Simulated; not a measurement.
# The (100) face of rock-salt TaN (12-atom slab): surface electronic structure, part 3 of 3

Aim: the bands that angle-resolved photoemission would see on the (100) face of rock-salt TaN (12-atom slab), and the vacuum level. Spin–orbit coupling is left out of the bands unless a step names it.

DFT, PBEsol, plane-wave PAW, scalar-relativistic; PAW set soft_1.

So far, work function, upper face (eV): step 2 (relaxing the atoms) 3.16.

## 3. Bands by layer (continued)

Sums over each group's atoms; a table of it gives point samples, which can step over narrow peaks. Table of DOS of the group by E, zero at the Fermi level; 7 of 20 lines; values in states/eV:

| E (eV) | other layers: N 2p | other layers: Ta 5d | middle: N 2p | layer 3: N 2p | layer 1: N 2p | layer 2: N 2p | layer 2: Ta 5d |
| --- | --- | --- | --- | --- | --- | --- | --- |
| -19 | 1.1e-5 | 9.2e-5 | 3.0e-6 | 3.0e-6 | 4.8e-6 | 5.7e-6 | 5.1e-5 |
| -18 | 0.00165 | 0.0197 | 0.00165 | 0.00165 | 4.7e-4 | 0.00118 | 0.0142 |
| -17 | 0.00508 | 0.319 | 0.00529 | 0.00529 | 0.00102 | 0.00406 | 0.260 |
| -16 | 0.00865 | 0.203 | 4.6e-4 | 4.6e-4 | 0.00720 | 0.00144 | 0.0477 |
| -15 | 0.00527 | 0.0692 | 1.5e-4 | 1.5e-4 | 0.00481 | 4.6e-4 | 0.0221 |
| -14 | 0 | 0 | 0 | 0 | 0 | 0 | 0 |
| -13 | 0 | 0 | 0 | 0 | 0 | 0 | 0 |
| -12 | 0 | 0 | 0 | 0 | 0 | 0 | 0 |
| -11 | 0 | 0 | 0 | 0 | 0 | 0 | 0 |
| -10 | 0.125 | 0.0823 | 0.120 | 0.120 | 0.00538 | 0.119 | 0.0607 |
| -9 | 0.551 | 0.317 | 0.440 | 0.440 | 0.0276 | 0.523 | 0.236 |
| -8 | 0.739 | 0.364 | 0.346 | 0.346 | 0.194 | 0.545 | 0.228 |
| -7 | 2.03 | 1.01 | 1.88 | 1.88 | 0.333 | 1.70 | 0.641 |
| -6 | 1.88 | 1.20 | 0.866 | 0.866 | 1.15 | 0.727 | 0.490 |
| -5 | 2.16 | 1.21 | 0.326 | 0.326 | 1.93 | 0.232 | 0.401 |
| -4 | 0.189 | 0.140 | 0.0787 | 0.0787 | 0.162 | 0.0269 | 0.0652 |
| -3 | 0.194 | 0.495 | 0.103 | 0.103 | 0.132 | 0.0622 | 0.298 |
| -2 | 0.277 | 0.849 | 0.113 | 0.113 | 0.173 | 0.104 | 0.499 |
| -1 | 0.290 | 1.08 | 0.140 | 0.140 | 0.145 | 0.145 | 0.559 |
| 0 | 0.198 | 1.13 | 0.128 | 0.128 | 0.133 | 0.0649 | 0.608 |

This run's widths, added to any smearing of the DOS itself: Gaussian 0.35 eV, Lorentzian 0.1 eV plus 0.08 an eV of depth. Table of intensity by binding energy, zero at the Fermi level; values in % of the maximum within 13 eV:

| binding energy (eV) | 21.2 eV | 150 eV | 1486.7 eV | 5414.7 eV | 5950 eV |
| --- | --- | --- | --- | --- | --- |
| -1 | 1.80 | 1.40 | 2.56 | 2.53 | 2.53 |
| 0 | 29.7 | 12.3 | 49.0 | 49.3 | 49.3 |
| 1 | 58.5 | 25.1 | 93.2 | 93.2 | 93.2 |
| 2 | 40.9 | 20.2 | 62.4 | 62.2 | 62.2 |
| 3 | 30.7 | 19.7 | 42.0 | 41.6 | 41.6 |
| 4 | 23.4 | 22.3 | 24.5 | 23.9 | 23.9 |
| 5 | 74.4 | 78.2 | 68.6 | 66.6 | 66.6 |
| 6 | 88.8 | 92.6 | 82.4 | 80.0 | 80.1 |
| 7 | 98.3 | 98.2 | 93.4 | 91.9 | 92.1 |
| 8 | 50.5 | 52.4 | 49.8 | 50.9 | 51.4 |
| 9 | 31.3 | 32.5 | 33.1 | 34.8 | 35.2 |
| 10 | 13.0 | 14.1 | 15.1 | 15.7 | 15.9 |
| 11 | 4.12 | 6.39 | 5.68 | 5.56 | 5.62 |
| 12 | - | 5.73 | 4.23 | 3.82 | 3.85 |
| 13 | - | 7.81 | 4.98 | 4.18 | 4.20 |
| 14 | - | 15.7 | 8.92 | 7.02 | 7.05 |
| 15 | - | 46.6 | 24.7 | 18.8 | 18.8 |
| 16 | - | 72.2 | 42.2 | 32.9 | 33.0 |
| 17 | - | 71.2 | 47.0 | 37.9 | 38.2 |
| 18 | - | 35.0 | 23.4 | 19.7 | 19.9 |
| 19 | - | 13.5 | 8.81 | 7.53 | 7.64 |
| 20 | - | 6.35 | 4.16 | 3.51 | 3.55 |

Maxima picked by a test of local sharpness, so broad peaks and shoulders can be missing; peaks within 0.45 eV of a curve's cut are left out. Valence peaks, by row:

| photon energy (eV) | binding energy (eV) | height (% of the maximum within 13 eV) | main shell | its share (%) |
| --- | --- | --- | --- | --- |
| 21.2 | 6.85 | 100 | N 2p | 52.24 |
| 21.2 | 2.75 | 32.6 | Ta 5d | 74.96 |
| 21.2 | 0.75 | 61.97 | Ta 5d | 86.5 |
| 150 | 16.6 | 75.81 | N 2s | 96.23 |
| 150 | 6.85 | 100 | N 2p | 86.75 |
| 150 | 1.95 | 20.36 | N 2p | 63.78 |
| 150 | 0.75 | 25.68 | N 2p | 55.29 |
| 1487 | 16.75 | 48.52 | N 2s | 58.67 |
| 1487 | 6.85 | 94.66 | Ta 5d | 92.75 |
| 1487 | 2.75 | 45.93 | Ta 5d | 97.35 |
| 1487 | 0.7 | 100 | Ta 5d | 98.01 |
| 5415 | 16.8 | 38.75 | Ta 5d | 47.07 |
| 5415 | 6.9 | 92.99 | Ta 5d | 94.38 |
| 5415 | 2.7 | 45.51 | Ta 5d | 98.09 |
| 5415 | 0.7 | 100 | Ta 5d | 97.86 |
| 5950 | 16.8 | 38.98 | Ta 5d | 46.73 |
| 5950 | 6.9 | 93.16 | Ta 5d | 94.09 |
| 5950 | 2.7 | 45.49 | Ta 5d | 98 |
| 5950 | 0.7 | 100 | Ta 5d | 97.72 |

The planar mean, electrostatic potential oscillates, so the rows of the table below give means over windows of 2.17 Å about each position, cut where the curve ends. Its maxima inside the range that stand out by 2 % of the span (Å: eV): 7.6: -5.88, 9.7: -3.76, 11.9: -4.43, 14.2: -3.76, 16.3: -5.88. Its minima: 6.4: -21.7, 8.7: -23.5, 10.9: -23.5, 13.0: -23.5, 15.2: -23.5, 17.5: -21.7.

From the Fermi level. The planar mean, electrostatic potential by z; means over each step:

| z (Å) | planar mean, electrostatic potential (eV) |
| --- | --- |
| 1.08 | 3.17 |
| 3.25 | 3.13 |
| 5.42 | -5.18 |
| 7.59 | -13.9 |
| 9.77 | -12.7 |
| 11.93 | -13.4 |
| 14.11 | -12.7 |
| 16.27 | -14.0 |
| 18.45 | -5.46 |
| 20.62 | 3.13 |
| 22.79 | 3.17 |

Shapes are the site's partial DOS without matrix elements, which overweights lines from ligand s bands. The intensity by emission energy less the core level's binding energy, zero at the Fermi level; read off at these points; values in % of the unpolarised maximum:

| emission energy less the core level's binding energy (eV) | N K | N K, E along x | N K, E along y | N K, E along z | Ta L-beta5 |
| --- | --- | --- | --- | --- | --- |
| -20.0 | 0.270 | 0.271 | 0.271 | 0.269 | 12.5 |
| -19.0 | 0.343 | 0.341 | 0.341 | 0.346 | 15.9 |
| -18.0 | 0.484 | 0.478 | 0.478 | 0.497 | 19.8 |
| -17.0 | 0.664 | 0.639 | 0.639 | 0.716 | 23.1 |
| -16.0 | 0.798 | 0.707 | 0.707 | 0.982 | 24.6 |
| -15.0 | 0.860 | 0.783 | 0.783 | 1.02 | 24.7 |
| -14.0 | 0.963 | 0.957 | 0.957 | 0.975 | 25.1 |
| -13.0 | 1.31 | 1.33 | 1.33 | 1.27 | 27.1 |
| -12.0 | 2.03 | 2.09 | 2.09 | 1.92 | 31.7 |
| -11.0 | 3.96 | 4.12 | 4.12 | 3.63 | 39.9 |
| -10.0 | 12.2 | 13.0 | 13.0 | 10.7 | 51.9 |
| -9.0 | 30.6 | 31.4 | 31.4 | 29.0 | 67.0 |
| -8.0 | 50.5 | 49.7 | 49.7 | 52.1 | 83.0 |
| -7.0 | 98.6 | 105 | 105 | 86.3 | 95.4 |
| -6.8 | 99.4 | 107 | 107 | 83.7 | 97.0 |
| -6.0 | 86.1 | 88.3 | 88.3 | 81.6 | 100.0 |
| -5.3 | 81.5 | 73.7 | 73.7 | 97.0 | 98.6 |
| -5.0 | 69.2 | 62.8 | 62.8 | 81.9 | 97.3 |
| -4.0 | 19.4 | 18.6 | 18.6 | 21.1 | 92.7 |
| -3.0 | 15.5 | 15.9 | 15.9 | 14.7 | 90.9 |
| -2.0 | 13.9 | 13.2 | 13.2 | 15.4 | 90.4 |
| -1.0 | 15.8 | 16.0 | 16.0 | 15.3 | 85.0 |
| 0.0 | 6.74 | 5.24 | 5.24 | 7.90 | 70.5 |
| 1.0 | 1.01 | 0.998 | 0.998 | 1.01 | 52.0 |

Shapes are the site's partial DOS without matrix elements, which overweights lines from ligand s bands. Emission peaks, by row:

| line | energy (eV) | height (%) |
| --- | --- | --- |
| N K | -6.9 | 100 |
| N K | -1.95 | 14.02 |
| N K | -1.1 | 15.88 |
| N K, E along x | -6.85 | 107.6 |
| N K, E along x | -3.4 | 18.35 |
| N K, E along x | -2 | 13.24 |
| N K, E along x | -1.15 | 16.49 |
| N K, E along y | -6.85 | 107.6 |
| N K, E along y | -3.4 | 18.35 |
| N K, E along y | -2 | 13.24 |
| N K, E along y | -1.15 | 16.49 |
| N K, E along z | -7.05 | 86.56 |
| N K, E along z | -5.35 | 97.37 |
| N K, E along z | -2.75 | 16.13 |
| N K, E along z | -1.95 | 15.63 |
| N K, E along z | -0.95 | 15.5 |
| N K, E along z | -0.25 | 11.68 |
| Ta L-beta5 | -5.95 | 100 |

Recipe: projected DOS times atomic cross section and asymmetry factor (unpolarised light, 54.7° from the beam), occupied states only, Fermi edge at 300 K, a Lorentzian width of 0.1 eV growing by 0.08 eV per eV of binding energy, and a resolution of 0.35 eV. Each atom is damped by exp[−depth/(λ cos θ)], θ = 0° from the normal, λ from the universal curve. The files freeze Ta 4f, so the spectra stop above those lines. Curves are cut 10 eV under the photon energy, above any shell that the free atom's threshold puts out of reach, or at the lower edge of the window: 11.2 eV at 21.2 eV, 20.6 eV at 150 eV, 20.6 eV at 1486.7 eV, 20.6 eV at 5414.7 eV and 20.6 eV at 5950 eV. A star in tables and legends marks shells that hold the states left over by the projection (0.8 % of the filled ones), a stand-in for orbitals that the files don't project on. Matrix elements of the solid and inelastic losses aren't modelled, nor non-dipole terms, which matter above 3 keV.

Share of each shell in the spectrum's area (%), by photon energy:

| shell | 21.2 eV | 150 eV | 1486.7 eV | 5414.7 eV | 5950 eV |
| --- | --- | --- | --- | --- | --- |
| N 2s | 0.0 | 39.8 | 14.4 | 8.4 | 8.3 |
| N 2p | 41.6 | 51.4 | 2.0 | 0.3 | 0.3 |
| Ta 6s | 0.0 | 0.6 | 2.0 | 5.1 | 5.6 |
| Ta 5d | 58.2 | 8.1 | 81.3 | 85.3 | 84.9 |

Regions along c: top from 14.2 to 21.6 Å, middle from 9.8 to 14.2 Å.

States with weight above 0.08 nearest the zero at (½,0) of the zone, within the window kept, -7.7 to 0.8 eV (levels that the program groups as degenerate share a row):

| E (eV) | weight, total | weight, top | weight, middle | spin |
| --- | --- | --- | --- | --- |
| -5.05 | 2.00 | 0.98 | 0.05 | down |
| -5.05 | 2.00 | 0.98 | 0.05 | up |
| -4.94 | 2.00 | 0.87 | 0.25 | up |
| -4.94 | 2.00 | 0.87 | 0.25 | down |
| -3.96 | 2.00 | 0.90 | 0.21 | down |
| -3.96 | 2.00 | 0.90 | 0.21 | up |
| -3.40 | 2.00 | 0.60 | 0.79 | down |
| -3.40 | 2.00 | 0.60 | 0.79 | up |
| -1.38 | 2.00 | 0.52 | 0.95 | down |
| -1.38 | 2.00 | 0.52 | 0.95 | up |

States with weight above 0.08 nearest the zero at (0,½) of the zone, within the window kept, -7.7 to 0.8 eV (levels that the program groups as degenerate share a row):

| E (eV) | weight, total | weight, top | weight, middle | spin |
| --- | --- | --- | --- | --- |
| -6.22 | 2.00 | 0.99 | 0.01 | down |
| -6.22 | 2.00 | 0.99 | 0.01 | up |
| -5.62 | 2.00 | 0.96 | 0.08 | down |
| -5.62 | 2.00 | 0.96 | 0.08 | up |
| -0.09 | 2.00 | 0.93 | 0.14 | down |
| -0.09 | 2.00 | 0.93 | 0.14 | up |
| 0.70 | 2.00 | 0.43 | 1.14 | down |
| 0.70 | 2.00 | 0.43 | 1.14 | up |
| 0.73 | 2.00 | 0.51 | 0.97 | down |
| 0.73 | 2.00 | 0.51 | 0.97 | up |

States with weight above 0.08 nearest the zero at (½,½) of the zone, within the window kept, -7.7 to 0.8 eV (levels that the program groups as degenerate share a row):

| E (eV) | weight, total | weight, top | weight, middle | spin |
| --- | --- | --- | --- | --- |
| -6.22 | 2.00 | 0.99 | 0.01 | down |
| -6.22 | 2.00 | 0.99 | 0.01 | up |
| -5.62 | 2.00 | 0.96 | 0.08 | down |
| -5.62 | 2.00 | 0.96 | 0.08 | up |
| -0.09 | 2.00 | 0.93 | 0.14 | down |
| -0.09 | 2.00 | 0.93 | 0.14 | up |
| 0.70 | 2.00 | 0.43 | 1.14 | down |
| 0.70 | 2.00 | 0.43 | 1.14 | up |
| 0.73 | 2.00 | 0.51 | 0.97 | down |
| 0.73 | 2.00 | 0.51 | 0.97 | up |

The largest force component on a free atom is 0.070 eV/Å, so the geometry isn't quite at rest for these settings. The starting moments died away, so the state found is non-magnetic. At the Fermi level the DOS is 4.54 states/eV a cell, and on the broadened curves Ta 5d holds 78 % of the total there.

## 4. What came out

```yaml
work_function: 3.17 eV
ta_5d_centre_of_the_filled_part_above_minus_10_ev_from_the_plotted_curve_middle: -4.76 eV
ta_5d_centre_of_the_filled_part_above_minus_10_ev_from_the_plotted_curve_layer_3: -4.76 eV
ta_5d_centre_of_the_filled_part_above_minus_10_ev_from_the_plotted_curve_layer_1: -4.28 eV
```

The Fermi level of the (100) face of rock-salt TaN (12-atom slab) lies 3.17 eV below the vacuum. Only the strongest levels a point were stored, too few to count surface states. At 21.2 eV the valence spectrum has its highest listed peaks within 10.8 eV at 0.8 eV (Ta 5d), 2.8 eV (Ta 5d) and 6.8 eV (N 2p). At 1486.7 eV the valence spectrum has its highest listed peaks within 13 eV at 0.7 eV (Ta 5d), 2.8 eV (Ta 5d) and 6.8 eV (Ta 5d). The shell named is the one with most of the intensity, cross sections included, not always the one with most states there. Spin–orbit coupling is left out, which matters for the heavy atoms here. The slab's own atoms span 11.4 Å, so bulk bands appear as a few quantum-well levels, and states of the two faces can mix.

What the underlying runs cost (PBEsol, spin-polarised, TaN, 12 atoms, cutoff 420 eV), all on 4 threads of AMD EPYC 9B45 (Zen 5), shared host:

| run | k-mesh | wall time |
| --- | --- | --- |
| relaxation of atoms | 10×10×1 | 30 s |
| SCF, states at listed k-points and DOS | 12×12×1 | 52 s |

[Logs are printed without paths, hosts, clocks, repeated set-up lines and the standing remarks that a program may print on its own settings, such as how far it seeks lower states.]

[Hosts, paths, dates, database ids (printed as entryN), source tags and the programs' standing remarks are cut or masked in the printed files.]

[Maps of the electrostatic potential energy from the program leave out the sawtooth potential of an applied field or a dipole correction, so their vacuum need not be flat; work functions include it.]
